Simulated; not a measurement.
## WC (Qusongite, P-6m2): energy less the reference against strain, fitted and tested on a withheld row

System: WC (Qusongite, P-6m2), 1 C and 1 W in the cell. From the study “WC (Qusongite, P-6m2): modes against biaxial strain in the (0001) plane, that of a and b”.

Method: DFT LDA, scalar-relativistic, plane waves, PAW; PAW set soft_1. Settings shared by all rows: cutoff 420 eV. Spin-orbit coupling is left out, which can matter for the heavy elements here. The PAW files were made for PBE; the program adapts parts of them to the functional of the run, but their partial waves stay those of PBE, an approximation that was not tested in this session. Only the zone centre was solved, so an instability at another wavevector cannot show here.

Stress is positive in compression; energies are extrapolated to zero smearing, and E0 is that at rest; the edges not held and the atoms are relaxed in each cell; all runs use 18×18×16 k points and Methfessel-Paxton smearing of 0.2 eV.

Computed values, one withheld:

```tsv
strain (%)	energy less the reference (meV/atom)
-4	?
-3	57.5
-2	24.9
-1	6.0
0	0.0
1	5.8
2	22.5
3	49.2
4	85.3
```

**Question.** What energy less the reference should the row at strain = -4 % hold? Fit a suitable law to the other rows.

**Law.** Counted from rest, the energy starts with the square of the strain, and a cubic term holds the first anharmonic part. In symbols, E = c2 x² + c3 x³, x in %, with energy less the reference in meV/atom.

**Fit.** Least squares on 7 rows gives c2 = 5.9317 and c3 = -0.15102.

```tsv
strain (%)	computed	fit	computed − fit
-3	57.5	57.46	0.04
-2	24.9	24.93	-0.03
-1	6.0	6.08	-0.08
1	5.8	5.78	0.02
2	22.5	22.52	-0.02
3	49.2	49.31	-0.11
4	85.3	85.24	0.06
```

The cubic term is negative, so stretching costs less than compression of the same size.

**Prediction.** At strain = -4 % the law predicts 104.57 meV/atom. The computed value is 104.9 meV/atom, 0.33 above the prediction. The row lies beyond the fitted rows, so this is an extrapolation. The miss is 5.5 times the rms residual of the fit, 0.06.

Measured cost of this study's runs, whether or not they are used above (LDA, WC, 2 atoms, cutoff 420 eV), all on 4 threads of Arm Neoverse V2, shared host:

| run | k-mesh | runs | wall time |
| --- | --- | --- | --- |
| cell relaxation | 9×9×8 | 1 | 2.9 s |
| cell relaxation | 18×18×14 | 1 | 7.6 s |
| cell relaxation | 18×18×16 | 9 | 7.5 to 13 s each |
| DFPT phonons | 18×18×16 | 9 | 19 to 22 s each |

[Logs are printed without paths, hosts, clocks, repeated set-up lines and the standing remarks that a program may print on its own settings, such as how far it seeks lower states.]

[Hosts, paths, dates, database ids (printed as entryN), source tags and the programs' standing remarks are cut or masked in the printed files.]
